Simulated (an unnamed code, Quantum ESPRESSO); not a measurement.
# MoSe2 (model structure) sheet: optical absorption, part 2 of 4

A sheet has no bulk dielectric constant, so the results for MoSe2 (model structure) are given per area. The structure is a model built here, which may or may not match a known phase. The cell is first relaxed with the unnamed code.

Quantum ESPRESSO 7.5; DFT, PBE, plane waves with norm-conserving potentials (PseudoDojo), scalar-relativistic, independent-particle optical response without local fields and without the non-local commutator.

So far: The starting structure; Relaxation.

**3. Ground state**

First the ground state: is it a metal or has it a gap?

This step: DFT, PBE, plane waves with norm-conserving potentials (PseudoDojo), scalar-relativistic, ground state (Quantum ESPRESSO 7.5).

The cell differs from the one that the last finished run ended in (c 30.419 → 19.081 Å).

Contents of scf.in:

```
&control
  calculation = 'scf'
  prefix = 'x'
  outdir = './tmp'
  pseudo_dir = './'
  verbosity = 'high'
/
&system
  ibrav = 0
  nat = 3
  ntyp = 2
  ecutwfc = 70
  occupations = 'smearing'
  smearing = 'fd'
  degauss = 0.003675
  nbnd = 27
/
&electrons
  conv_thr = 1e-09
  electron_maxstep = 100
/
ATOMIC_SPECIES
  Mo 1.0 Mo.upf
  Se 1.0 Se.upf
CELL_PARAMETERS angstrom
  3.319895317092 -0.000000000029 0.000000000000
  1.659947658571 2.875113682492 0.000000000000
  0.000000000000 0.000000000000 19.081150000000
ATOMIC_POSITIONS crystal
  Mo 0.666666666667 0.666666666667 0.500000000000
  Se 0.000000000000 0.000000000000 0.412536691400
  Se 0.000000000000 0.000000000000 0.587463308600
K_POINTS automatic
  8 8 1 0 0 0
```

Run with:

```bash
> mpirun -n 4 pw.x -nk 4 -in scf.in
```

The program printed:

```text
for quantum simulation of materials; please cite

     using ibrav=0 with symmetry is DISCOURAGED, use correct ibrav instead

     G-vector sticks info
     --------------------
     sticks:   dense  smooth     PW     G-vecs:    dense   smooth      PW
     Sum         757     757    223                97297    97297   15759

     Using Slab Decomposition

     bravais-lattice index     =            0
     lattice parameter (alat)  =       6.2737  a.u.
     unit-cell volume          =    1229.0811 (a.u.)^3
     number of atoms/cell      =            3
     number of atomic types    =            2
     number of electrons       =        46.00
     number of Kohn-Sham states=           27
     kinetic-energy cutoff     =      70.0000  Ry
     charge density cutoff     =     280.0000  Ry
     scf convergence threshold =      1.0E-09
     mixing beta               =       0.7000
     number of iterations used =            8  plain     mixing
     Exchange-correlation= PBE
                           (   1   4   3   4   0   0   0)

     celldm(1)=   6.273693  celldm(2)=   0.000000  celldm(3)=   0.000000
     celldm(4)=   0.000000  celldm(5)=   0.000000  celldm(6)=   0.000000

     crystal axes: (cart. coord. in units of alat)
               a(1) = (   1.000000  -0.000000   0.000000 )
               a(2) = (   0.500000   0.866025   0.000000 )
               a(3) = (   0.000000   0.000000   5.747516 )

     reciprocal axes: (cart. coord. in units 2 pi/alat)
               b(1) = (  1.000000 -0.577350  0.000000 )
               b(2) = (  0.000000  1.154701 -0.000000 )
               b(3) = ( -0.000000  0.000000  0.173988 )

     ./Mo.upf
     Pseudo is Norm-conserving + core correction, Zval = 14.0
     Generated using ONCVPSP code by D. R. Hamann
     Using radial grid of 1640 points,  6 beta functions with:
                l(1) =   0
                l(2) =   0
                l(3) =   1
                l(4) =   1
                l(5) =   2
                l(6) =   2

     ./Se.upf
     Pseudo is Norm-conserving + core correction, Zval = 16.0
     Generated using ONCVPSP code by D. R. Hamann
     Using radial grid of 1214 points,  6 beta functions with:
                l(1) =   0
                l(2) =   0
                l(3) =   1
                l(4) =   1
                l(5) =   2
                l(6) =   2

     atomic species   valence    mass     pseudopotential
     Mo               14.00     1.00000     Mo( 1.00)
     Se               16.00     1.00000     Se( 1.00)

     12 Sym. Ops. (no inversion) found

                                    s                        frac. trans.

     [... symmetry matrices left out ...]
   Cartesian axes

     site n.     atom                  positions (alat units)
         1        Mo     tau(   1) = (   1.0000000   0.5773503   2.8737578  )
         2        Se     tau(   2) = (   0.0000000   0.0000000   2.3710611  )
         3        Se     tau(   3) = (   0.0000000   0.0000000   3.3764545  )

   Crystallographic axes

     site n.     atom                  positions (cryst. coord.)
         1        Mo     tau(   1) = (  0.6666667  0.6666667  0.5000000  )
         2        Se     tau(   2) = (  0.0000000  0.0000000  0.4125367  )
         3        Se     tau(   3) = (  0.0000000  0.0000000  0.5874633  )

     number of k points=    10  Fermi-Dirac smearing, width (Ry)=  0.0037
                       cart. coord. in units 2pi/alat
        k(    1) = (   0.0000000   0.0000000   0.0000000), wk =   0.0312500
        k(    2) = (   0.0000000   0.1443376   0.0000000), wk =   0.1875000
        k(    3) = (   0.0000000   0.2886751   0.0000000), wk =   0.1875000
        k(    4) = (   0.0000000   0.4330127   0.0000000), wk =   0.1875000
        k(    5) = (  -0.0000000  -0.5773503   0.0000000), wk =   0.0937500
        k(    6) = (   0.1250000   0.2165064   0.0000000), wk =   0.1875000
        k(    7) = (   0.1250000   0.3608439   0.0000000), wk =   0.3750000
        k(    8) = (   0.1250000  -0.6495191   0.0000000), wk =   0.3750000
        k(    9) = (   0.2500000  -0.7216878   0.0000000), wk =   0.1875000
        k(   10) = (   0.2500000  -0.5773503   0.0000000), wk =   0.1875000

                       cryst. coord.
        k(    1) = (   0.0000000   0.0000000   0.0000000), wk =   0.0312500
        k(    2) = (   0.0000000   0.1250000   0.0000000), wk =   0.1875000
        k(    3) = (   0.0000000   0.2500000   0.0000000), wk =   0.1875000
        k(    4) = (   0.0000000   0.3750000   0.0000000), wk =   0.1875000
        k(    5) = (   0.0000000  -0.5000000   0.0000000), wk =   0.0937500
        k(    6) = (   0.1250000   0.2500000   0.0000000), wk =   0.1875000
        k(    7) = (   0.1250000   0.3750000   0.0000000), wk =   0.3750000
        k(    8) = (   0.1250000  -0.5000000   0.0000000), wk =   0.3750000
        k(    9) = (   0.2500000  -0.5000000   0.0000000), wk =   0.1875000
        k(   10) = (   0.2500000  -0.3750000   0.0000000), wk =   0.1875000

     Dense  grid:    97297 G-vectors     FFT dimensions: (  36,  36, 200)

     Initial potential from superposition of free atoms

     starting charge      45.9984, renormalised to      46.0000

     negative rho (up, down):  3.930E-05 0.000E+00
     Starting wfcs are   28 randomized atomic wfcs

     Self-consistent Calculation

     iteration #  1     ecut=    70.00 Ry     beta= 0.70
     Davidson diagonalization with overlap

------------------
     ethr =  1.00E-02,  avg # of iterations =  2.4

     Threshold (ethr) on eigenvalues was too large:
     Diagonalizing with lowered threshold

     Davidson diagonalization with overlap

------------------
     ethr =  6.65E-04,  avg # of iterations =  2.2

     negative rho (up, down):  1.388E-06 0.000E+00

     total energy              =    -625.46634617 Ry
     estimated scf accuracy    <       0.32060920 Ry

     iteration #  2     ecut=    70.00 Ry     beta= 0.70
     Davidson diagonalization with overlap

------------------
     ethr =  6.97E-04,  avg # of iterations =  3.4

     negative rho (up, down):  9.444E-07 0.000E+00

     total energy              =    -625.03122892 Ry
     estimated scf accuracy    <       4.54779073 Ry

     iteration #  3     ecut=    70.00 Ry     beta= 0.70
     Davidson diagonalization with overlap

------------------
     ethr =  6.97E-04,  avg # of iterations =  2.9

     negative rho (up, down):  1.216E-07 0.000E+00

     total energy              =    -625.62820060 Ry
     estimated scf accuracy    <       0.11404805 Ry

     iteration #  4     ecut=    70.00 Ry     beta= 0.70
     Davidson diagonalization with overlap

------------------
     ethr =  2.48E-04,  avg # of iterations =  2.0

     total energy              =    -625.63638159 Ry
     estimated scf accuracy    <       0.00842948 Ry

     iteration #  5     ecut=    70.00 Ry     beta= 0.70
     Davidson diagonalization with overlap

------------------
     ethr =  1.83E-05,  avg # of iterations =  2.2

     total energy              =    -625.63758956 Ry
     estimated scf accuracy    <       0.00009580 Ry

     iteration #  6     ecut=    70.00 Ry     beta= 0.70
     Davidson diagonalization with overlap

------------------
     ethr =  2.08E-07,  avg # of iterations =  4.2

     total energy              =    -625.63762840 Ry
     estimated scf accuracy    <       0.00003570 Ry

     iteration #  7     ecut=    70.00 Ry     beta= 0.70
     Davidson diagonalization with overlap

------------------
     ethr =  7.76E-08,  avg # of iterations =  2.0

     total energy              =    -625.63763325 Ry
     estimated scf accuracy    <       0.00000074 Ry

     iteration #  8     ecut=    70.00 Ry     beta= 0.70
     Davidson diagonalization with overlap

------------------
     ethr =  1.60E-09,  avg # of iterations =  3.1

     total energy              =    -625.63763343 Ry
     estimated scf accuracy    <       0.00000001 Ry

     iteration #  9     ecut=    70.00 Ry     beta= 0.70
     Davidson diagonalization with overlap

------------------
     ethr =  2.56E-11,  avg # of iterations =  4.0

     total energy              =    -625.63763344 Ry
     estimated scf accuracy    <          4.6E-09 Ry

     iteration # 10     ecut=    70.00 Ry     beta= 0.70
     Davidson diagonalization with overlap

------------------
     ethr =  1.01E-11,  avg # of iterations =  2.0

     End of self-consistent calculation

          k = 0.0000 0.0000 0.0000 ( 12223 PWs)   bands (ev):

   -60.2466 -46.8544 -46.8544 -46.8529 -46.8529 -46.8016 -46.8016 -46.8016
   -46.8016 -46.7837 -46.7809 -34.3872 -34.2217 -34.2217 -13.5558 -12.5563
    -4.7430  -1.5166  -1.5166  -1.2028  -0.5428  -0.5428   0.3620   3.4382
     3.4382   3.6686   3.6686

     occupation numbers
     1.0000   1.0000   1.0000   1.0000   1.0000   1.0000   1.0000   1.0000
     1.0000   1.0000   1.0000   1.0000   1.0000   1.0000   1.0000   1.0000
     1.0000   1.0000   1.0000   1.0000   1.0000   1.0000   1.0000   0.0000
     0.0000   0.0000   0.0000

          k = 0.0000 0.1443 0.0000 ( 12209 PWs)   bands (ev):

   -60.2436 -46.8540 -46.8537 -46.8534 -46.8532 -46.8020 -46.8020 -46.8015
   -46.8013 -46.7831 -46.7805 -34.3795 -34.2574 -34.2298 -13.3519 -12.4449
    -4.4940  -2.0302  -1.7629  -1.3115  -0.8625  -0.3459   0.2742   2.9370
     2.9890   3.3743   3.7298

     occupation numbers
     1.0000   1.0000   1.0000   1.0000   1.0000   1.0000   1.0000   1.0000
     1.0000   1.0000   1.0000   1.0000   1.0000   1.0000   1.0000   1.0000
     1.0000   1.0000   1.0000   1.0000   1.0000   1.0000   1.0000   0.0000
     0.0000   0.0000   0.0000

     [... further k points left out ...]

     the Fermi energy is     1.3453 ev

!    total energy              =    -625.63763344 Ry
     estimated scf accuracy    <          9.8E-11 Ry
     smearing contrib. (-TS)   =      -0.00000000 Ry
     internal energy E=F+TS    =    -625.63763344 Ry

     The total energy is F=E-TS. E is the sum of the following terms:
     one-electron contribution =   -2791.19434677 Ry
     hartree contribution      =    1391.06158316 Ry
     xc contribution           =    -117.49231598 Ry
     ewald contribution        =     891.98744615 Ry

     convergence has been achieved in  10 iterations

     XML data file, charge density, pseudopotentials, collected wavefunctions

=------------------------------------------------------------------------------=
   JOB DONE.
=------------------------------------------------------------------------------=
```

Numbers from this step:

| Quantity | Value |
| --- | --- |
| total energy | -625.6 Ry |
| gap on the k-mesh | 1.693 eV |
| direct gap on the mesh | 1.693 eV |

There is a gap, 1.69 eV on this mesh (points off the mesh can give less), so no carriers' term is needed.

[end of part 2 of 4]

[Machine, clock, banner and «Message from routine» lines are left out of the logs.]

[Logs are printed without paths, hosts, clocks, repeated set-up lines and the standing remarks that a program may print on its own settings, such as how far it seeks lower states.]

[Hosts, paths, dates, database ids (printed as entryN), source tags and the programs' standing remarks are cut or masked in the printed files.]
